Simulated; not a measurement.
## Quasiparticle gap of In2Se3 (layers cut from the bulk crystal)

Aim: the quasiparticle gap of In2Se3 (layers cut from the bulk crystal), starting from PBE.

Program: an electronic-structure code. Level of theory: PBE, then G0W0 on it, plane waves, PAW. Results are calculated unless marked as measured.

Report form: the programs' logs are mostly left out.

### 1. The structure

The cell holds 5 atoms: 3 Se and 2 In. Its edges and angles: a = 3.975 Å, b = 3.977 Å, c = 40.000 Å, α = 90.0°, β = 90.0°, γ = 120.0°. It derives from In2Se3. Vacuum lies along c.

The start is a generated structure, not a measured one. At the settings of the band run the largest force is still 0.10 eV/Å. The default PAW set here is soft_2. Its files were made with PBE. The Coulomb interaction is cut off across the vacuum.

### 2. Relaxation

The structure is relaxed first.

This step: DFT, PBE-D3(BJ), plane waves, PAW.

Contents of input.yaml:

```yaml
crystal:
  lattice:
    - [3.9754087609, 0.0, 0.0]
    - [-1.9893100269, 3.4440312671, 0.0]
    - [0.0, 0.0, 40.0]
  atoms:
    - { symbol: Se, position: [0.3353769, 0.6688157, 0.4201861116] }
    - { symbol: In, position: [0.66842672, 0.33527139, 0.4532370457] }
    - { symbol: Se, position: [0.00267088, 0.00266269, 0.5] }
    - { symbol: In, position: [0.33691503, 0.67005398, 0.5467629543] }
    - { symbol: Se, position: [0.66996486, 0.33650968, 0.5798138884] }
  periodic: [true, true, false]
kpoints:
  mp_grid: { grid: [6, 6, 1] }
hamiltonian:
  xc: pbe
  dispersion: d3bj
scf:
  occupations: { method: fermi_dirac, width: 0.02 }
relax:
  f_tol: 0.01
  max_steps: 100
  cell: {}
output:
  write_density: true
  write_potential: true
  elf: true
  volumetric_format: npy
```

The run is started by

```
$ dft run input.yaml --threads 3 --pin off --max-ram 92160MiB --backend cuda --events-out ev --progress --plain --runs-dir out --devices 1 --max-vram 13GiB  # rebuilt from the run's record
```

The job ended after 40 s (1 × NVIDIA H100 80GB HBM3 (shared by 6 runs) with 3 threads of AMD EPYC 7R13 (Zen 3), shared host; peak memory 1.1 GiB).

The steps of the relaxation:

```tsv
step	energy less that of the first step (eV)	largest force component (eV/Å)	volume (Å³)
1	0.0000	0.2096	547.66
2	0.0034	0.2556	543.25
3	-0.0061	0.0027	545.01
4	-0.0061	0.0006	544.44
5*	-0.0060	0.0006	544.44
```

Relaxation steps marked * repeat the geometry before them on a plane-wave basis chosen anew for their cell, so energy and pressure can jump there. Relaxation step 2 was tried and not accepted.

Forces are held to the 2 operations that the run works with; a distortion that breaks them can't arise in this run.

```tsv
cell as run	before	after	change
a (Å)	3.975	3.964	-0.3 %
b (Å)	3.977	3.965	-0.3 %
γ (°)	120.01	120.00	-0.0 %
```

The atoms that moved most (Å, along periodic axes as changes of fractional coordinates times the final cell, across vacuum about the mean position):

```tsv
atom	dx	dy	dz	length
Se5	-0.001	-0.002	0.024	0.025
Se1	0.001	0.002	-0.024	0.025
In2	0.002	0.002	0.008	0.009
In4	-0.002	-0.002	-0.008	0.009
```

The relaxed structure:

```xyz
5
Lattice="3.9643 0.0008 0.0000 -1.9830 3.4330 0.0000 0.0000 0.0000 40.0000" Properties=species:S:1:pos:R:3
Se    0.0045    2.2978   16.7830
In    1.9869    1.1538   18.1379
Se    0.0053    0.0091   20.0000
In    0.0050    2.2983   21.8621
Se    1.9874    1.1542   23.2170
```

The program's warnings for this run: band table not solved further.

### 3. The PBE band structure

Levels along a band path and on the mesh show where this functional puts the band edges.

This step: DFT, PBE, plane waves, PAW.

The cell differs from the one that the last finished run ended in (c 40.000 → 36.100 Å).

Contents of input.yaml:

```yaml
crystal:
  lattice:
    - [3.964323945, 0.0008273117, 0.0]
    - [-1.9830464137, 3.4329536581, 0.0]
    - [0.0, 0.0, 36.1]
  atoms:
    - { symbol: Se, position: [0.3359206535, 0.6692659313, 0.4108861016] }
    - { symbol: In, position: [0.669242487, 0.335924984, 0.4484169093] }
    - { symbol: Se, position: [0.002670878, 0.002662688, 0.5] }
    - { symbol: In, position: [0.336099269, 0.669400392, 0.5515830907] }
    - { symbol: Se, position: [0.6694211025, 0.3360594447, 0.5891138984] }
  periodic: [true, true, false]
kpoints:
  mp_grid: { grid: [6, 6, 1] }
  band_path:
    path:
      - [0, 0, 0]
      - [0.5, 0, 0]
      - [0.3333333333333, 0.3333333333333, 0]
      - [0, 0, 0]
    npoints: 10
hamiltonian:
  xc: pbe
scf:
  occupations: { method: fermi_dirac, width: 0.02 }
  n_extra_bands: 5
output:
  eigenvalues: true
  forces: true
  stress: true
  write_density: true
  write_potential: true
  elf: true
  volumetric_format: npy
```

The job ended after 14 s (1 × NVIDIA H100 80GB HBM3 (shared by 6 runs) with 3 threads; peak memory 1.2 GiB; 25 s of CPU time).

Numbers from this step:

```
filled bands                    : 37
gap                             : 0.4634 eV
valence top at                  : k = (0.150, 0.000, 0.000)
conduction bottom at            : M
least direct gap                : 0.6886 eV
cell height                     : 36.1 Å
thickness between outer atoms   : 6.434 Å
ionisation potential (top face) : 6.153 eV
electron affinity (top face)    : 5.689 eV
```

Over mesh and path the gap is 0.463 eV, from k = (0.150, 0.000, 0.000) to k = (0.500, 0.000, 0.000). The least direct gap found is 0.689 eV, at k = (0.500, 0.000, 0.000). The program's warnings for this run: xc potential rough in thin density.

The electronic bands at the labelled points (eV, zero at the top of the highest nominally filled band):

```tsv
point	band 34	band 35	band 36	band 37	band 38	band 39	band 40	band 41
Γ	-0.14	-0.14	-0.05	-0.05	1.51	2.83	3.30	5.20
halfway	-1.25	-0.70	-0.42	-0.06	1.84	3.04	4.29	5.70
M	-1.80	-1.18	-0.31	-0.23	0.46	2.79	3.94	5.54
halfway	-1.87	-1.30	-1.02	-0.35	1.42	2.98	4.78	5.35
K	-2.52	-1.08	-1.08	-0.67	2.31	2.31	4.92	6.43
halfway	-1.39	-1.14	-0.75	-0.19	2.36	2.94	4.93	5.29
Γ	-0.14	-0.14	-0.05	-0.05	1.51	2.83	3.30	5.20
```

Electrostatic potential energy in the ca plane at fractional y = 0.336, with atoms of In and Se within 0.2 Å of it. With pseudopotentials it is smooth inside the atoms' cores, unlike the true potential.

Values in eV, 6 rows by 16 columns, each cell a mean:
```
  0   0   0   0   0   0  -1  -4 -19 -17  -4  -3  -4 -13 -13  -1
  0   0   0   0   0   0  -1  -6 -34 -31  -5  -2  -4 -19 -18  -3
  0   0   0   0   0   0  -1  -6 -32 -29  -5  -2  -4 -20 -19  -2
  0   0   0   0   0   0  -1  -4 -11 -10  -4  -3  -5  -9  -7  -1
  0   0   0   0   0   0  -2  -6  -4  -3  -6  -6  -9  -5  -2   0
  0   0   0   0   0   0  -1  -5  -5  -4  -5  -5  -8  -5  -2   0
```
Columns run along c (16.0 Å, from fractional 0.21 to 0.65 of the cell; values clipped at the 3rd and 97th percentile), rows up along a (4.0 Å). Atoms in or near the plane, at fractional coordinates: In at (0.45, 0.67), Se at (0.59, 0.67).

ELF in the ca plane at fractional y = 0.336, with atoms of In and Se within 0.2 Å of it. It is the smooth field of the valence electrons, not physical close to the nuclei.

Ten even steps from '0' (0.00) to '9' (0.86), each cell a mean:
```
00000000000000000234443222224443112578888863
00000000000000000001222212212110014788899986
00000000000000000000122000221000014785269997
00000000000000000000122000221000014785259997
00000000000000000001222212211110014788789986
00000000000000000123442222223432112578898864
00000000000000012456765321246765212245665421
00000000000000024678876421257886322222110000
00000000000000024678876421257886322222110000
00000000000000012467775321246775312235554321
```
Columns run along c (16.0 Å, from fractional 0.21 to 0.65 of the cell), rows up along a (4.0 Å). Atoms in or near the plane, at fractional coordinates: In at (0.45, 0.67), Se at (0.59, 0.67).

### 4. G0W0 on the 6×6×1 mesh

G0W0 replaces the xc potential by a self-energy built once from the orbitals of the start. Levels are corrected in the window of bands that the input names, at points of the mesh.

This step: G0W0 on PBE, plane waves, PAW.

input.yaml, the sections that differ from step 3:

```yaml
kpoints:
  mp_grid: { grid: [6, 6, 1] }
scf:
  occupations: { method: fixed }
  convergence: { dr2_threshold: 1.0e-10 }
gw:
  n_empty_bands: 798
  ecut_chi: 80.0
  qp_bands: [v2, c2]
  qp_kpoints: band_edges
  screening: { model: contour_deformation }
# crystal, hamiltonian: as in step 3
# output: removed
```

Elapsed: 4.3 min, on 1 × NVIDIA H100 80GB HBM3 (shared by 6 runs) with 3 threads; peak memory 6.3 GiB; 8.1 min of CPU time.

This step gave:

- bands summed: 835
- plane waves in the screening matrix: 767
- q-points in the mesh: 36
- G0W0 gap over the corrected points: 1.038 eV
- k of the valence top: 0, 0.1667, 0
- k of the conduction bottom: -0.5, 0, 0
- starting gap on the mesh: 0.4677 eV
- Z at the valence top: 0.6862
- Z at the conduction bottom: 0.7112
- least direct G0W0 gap over the corrected points: 1.274 eV

Over all 20 irreducible mesh points the G0W0 gap is 1.038 eV, from k = (0.000, 0.167, 0.000) to k = (-0.500, 0.000, 0.000). The PBE gap of this run on the mesh is 0.468 eV. The two states that bound the G0W0 gap lie that far apart at the start, so the correction of the gap is 1.038 − 0.468 = +0.570 eV.

Labels follow the order of the start: v1 is the top filled band, c1 the lowest empty one; levels that stay degenerate share a row, the window can cut a multiplet, doubted levels are not marked in this list, bands outside the window were not corrected, and the list may be a part of the corrected levels. Levels before and after the correction, in eV, zero at the valence-band top of each column:

```tsv
	conduction bottom	valence top
Kohn-Sham	0.47	0.00
G0W0	1.04	0.00
```

```tsv
	level	occupation	energy (eV)
Kohn-Sham	(0 0.167 0) v2	2	-0.427
Kohn-Sham	(0 0.167 0) v1	2	0.000
Kohn-Sham	(0 0.167 0) c1	0	2.491
Kohn-Sham	(0 0.167 0) c2	0	2.785
Kohn-Sham	(-0.5 0 0) v2	2	-0.309
Kohn-Sham	(-0.5 0 0) v1	2	-0.221
Kohn-Sham	(-0.5 0 0) c1	0	0.468
Kohn-Sham	(-0.5 0 0) c2	0	2.797
G0W0	(0 0.167 0) v2	2	-0.458
G0W0	(0 0.167 0) v1	2	0.000
G0W0	(0 0.167 0) c1	0	3.233
G0W0	(0 0.167 0) c2	0	3.534
G0W0	(-0.5 0 0) v2	2	-0.341
G0W0	(-0.5 0 0) v1	2	-0.236
G0W0	(-0.5 0 0) c1	0	1.038
G0W0	(-0.5 0 0) c2	0	3.549
```

The parts of the quasiparticle energy for the two states that bound the G0W0 gap, in eV on the run's own scale (QP = start + Σx + Σc − Vxc, with Σc at the quasiparticle energy):

```tsv
edge	k	band	start	Σx	Σc	Vxc	Z	QP
valence top	(0.000, 0.167, 0.000)	37	−6.157	−17.826	1.762	−15.661	0.686	−6.560
conduction bottom	(-0.500, 0.000, 0.000)	38	−5.689	−10.558	−2.530	−13.255	0.711	−5.522
```

### 5. Spin-orbit coupling

This run has two-component orbitals with spin-orbit coupling.

This step: DFT, PBE with spin-orbit coupling, plane waves, PAW.

input.yaml, the sections that differ from step 4:

```yaml
kpoints:
  mp_grid: { grid: [6, 6, 1] }
  band_path:
    path:
      - [0, 0, 0]
      - [0.5, 0, 0]
      - [0.3333333333333, 0.3333333333333, 0]
      - [0, 0, 0]
    npoints: 10
scf:
  occupations: { method: fermi_dirac, width: 0.02 }
  n_extra_bands: 10
magnetization:
  noncollinear: true
  spin_orbit: true
output:
  eigenvalues: true
  forces: true
  stress: true
# crystal, hamiltonian: as in step 4
# gw: removed
```

Elapsed: 19 s, on 1 × NVIDIA H100 80GB HBM3 (shared by 6 runs) with 3 threads; peak memory 2 GiB; 42 s of CPU time.

Numbers from this step:

| Property | Result |
| --- | --- |
| filled bands | 74 |
| gap | 0.3816 eV |
| valence top at | Γ |
| conduction bottom at | M |
| least direct gap | 0.6094 eV |
| cell height | 36.1 Å |
| thickness between outer atoms | 6.434 Å |
| ionisation potential (top face) | 6.062 eV |
| electron affinity (top face) | 5.681 eV |

Over mesh and path the gap is 0.382 eV, from k = Γ to k = (0.500, 0.000, 0.000). The least direct gap found is 0.609 eV, at k = (0.500, 0.000, 0.000). PBE+SOC against PBE: 0.382 − 0.463 = −0.081 eV. Mesh, set of files and cutoff are the same, but the valence top lies at another k point, so this need not be the shift of one pair of states.

### 6. Side by side

Each gap is the least one over the points named; times are wall times on shared hosts, not benchmarks. A G0W0 time includes the run's own self-consistent start. Rows marked * are further runs, not shown as steps, whose inputs differ from the G0W0 step on the same start in the columns given; solver thresholds can differ too. Rows marked ? have an edge level that the program doubts. Symmetry makes (0.500, 0.000, 0.000) and (-0.500, 0.000, 0.000) one point.

```tsv
level	mesh	files, cutoff	bands summed, screening	points	gap (eV)	valence top	conduction bottom	least direct gap (eV)	time
PBE	6×6×1	soft_2 PAW, 420 eV	-	mesh and path	0.463	(0.150, 0.000, 0.000)	(0.500, 0.000, 0.000)	0.689	14 s
PBE+SOC	6×6×1	soft_2 PAW, 420 eV	-	mesh and path	0.382	Γ	(0.500, 0.000, 0.000)	0.609	19 s
G0W0@PBE*?	6×6×1	soft_2 PAW, 420 eV	168, 24 eV	all 20 irreducible mesh points	1.055	(0.000, 0.167, 0.000)	(-0.500, 0.000, 0.000)	1.316	42 s
G0W0@PBE*	6×6×1	soft_2 PAW, 420 eV	408, 48 eV	all 20 irreducible mesh points	1.011	(0.000, 0.167, 0.000)	(-0.500, 0.000, 0.000)	1.256	2 min
G0W0@PBE	6×6×1	soft_2 PAW, 420 eV	835, 80 eV	all 20 irreducible mesh points	1.038	(0.000, 0.167, 0.000)	(-0.500, 0.000, 0.000)	1.274	4.3 min
G0W0@PBE*	3×3×1	soft_2 PAW, 420 eV	408, 48 eV	all 5 irreducible mesh points	1.523	Γ	(0.333, 0.000, 0.000)	1.560	19 s
```

### 7. Results

```yaml
pbe_gap_over_mesh_and_path: 0.463 eV, from k = (0.150, 0.000, 0.000) to k = (0.500, 0.000, 0.000)
g0w0_pbe_gap_over_all_20_irreducible_mesh_points: 1.038 eV, from k = (0.000, 0.167, 0.000) to k = (-0.500, 0.000, 0.000)
pbe_soc_gap_over_mesh_and_path: 0.382 eV
gw_settings: 6×6×1 mesh, 798 empty bands, screening to 80 eV
known_limits: finite bands, screening cutoff and k mesh; no spin-orbit coupling in G0W0; d shells not analysed; screening cutoff under 40 eV in some runs; crude mesh
```

Over all 20 irreducible mesh points the G0W0 gap is 1.038 eV, from k = (0.000, 0.167, 0.000) to k = (-0.500, 0.000, 0.000). The PBE gap of this run on the mesh is 0.468 eV. The two states that bound the G0W0 gap lie that far apart at the start, so the correction of the gap is 1.038 − 0.468 = +0.570 eV. The valence state moves by −6.560 − (−6.157) = −0.403 eV and the conduction state by −5.522 − (−5.689) = +0.167 eV, on the run's own scale; how far single levels stand from their limit in bands is not shown. Over mesh and path, PBE puts the valence top at k = (0.150, 0.000, 0.000), where no G0W0 correction was computed. The G0W0 gap over the whole zone is therefore not known from this run; at its settings it can only be equal to or under the 1.038 eV found, and no correction is carried over from another point. For the start itself the gap is 0.463 eV over mesh and path and 0.468 eV on the mesh of the G0W0 run. From 168 bands and 24 eV to 835 bands and 80 eV the gap moves by 1.038 − 1.055 = −0.017 eV (rung by rung 1.055, 1.011, 1.038 eV); bands and screening cutoff rise together, so their parts are not told apart. An edge row is in doubt in the run with 168 bands, so no limit is drawn and it is not known. With the 3×3×1 mesh in place of the 6×6×1 mesh and all else as in the G0W0@PBE row with 408 bands, the gap differs by 1.523 − 1.011 = +0.512 eV, and that of the start by 1.119 − 0.468 = +0.651 eV; an edge lies at another k point, so this need not be the shift of one pair of states. PBE+SOC against PBE: 0.382 − 0.463 = −0.081 eV. Mesh, set of files and cutoff are the same, but the valence top lies at another k point, so this need not be the shift of one pair of states. What spin-orbit coupling does to the G0W0 levels was not computed, so no sum with the G0W0 gap is formed. The G0W0 runs are scalar-relativistic. One-shot GW is known to converge slowly in bands for compounds with shallow d shells. The cell holds In; the filling of the d shell and its place against the gap were not analysed here. G0W0 is shown with one set of atomic data (soft_2 PAW), so the error from the files is not known here. A screening cutoff under 40 eV is crude: G0W0@PBE with 168 bands at 24 eV. The 3×3×1 mesh is crude for this cell: the images of its supercell lie only 12 Å apart.

[Paths, hosts, dates, memory and timing lines, banners, echoed tables and standing remarks are left out of the program output.]

[Logs are printed without paths, hosts, clocks, repeated set-up lines and the standing remarks that a program may print on its own settings, such as how far it seeks lower states.]

[Runs of the session that timed out or met a known fault of the program may be left out.]

[Cells called generated may have been cut or substituted from an entry of the Crystallography Open Database or the Materials Project.]

[Hosts, paths, dates, database ids (printed as entryN), source tags and the programs' standing remarks are cut or masked in the printed files.]
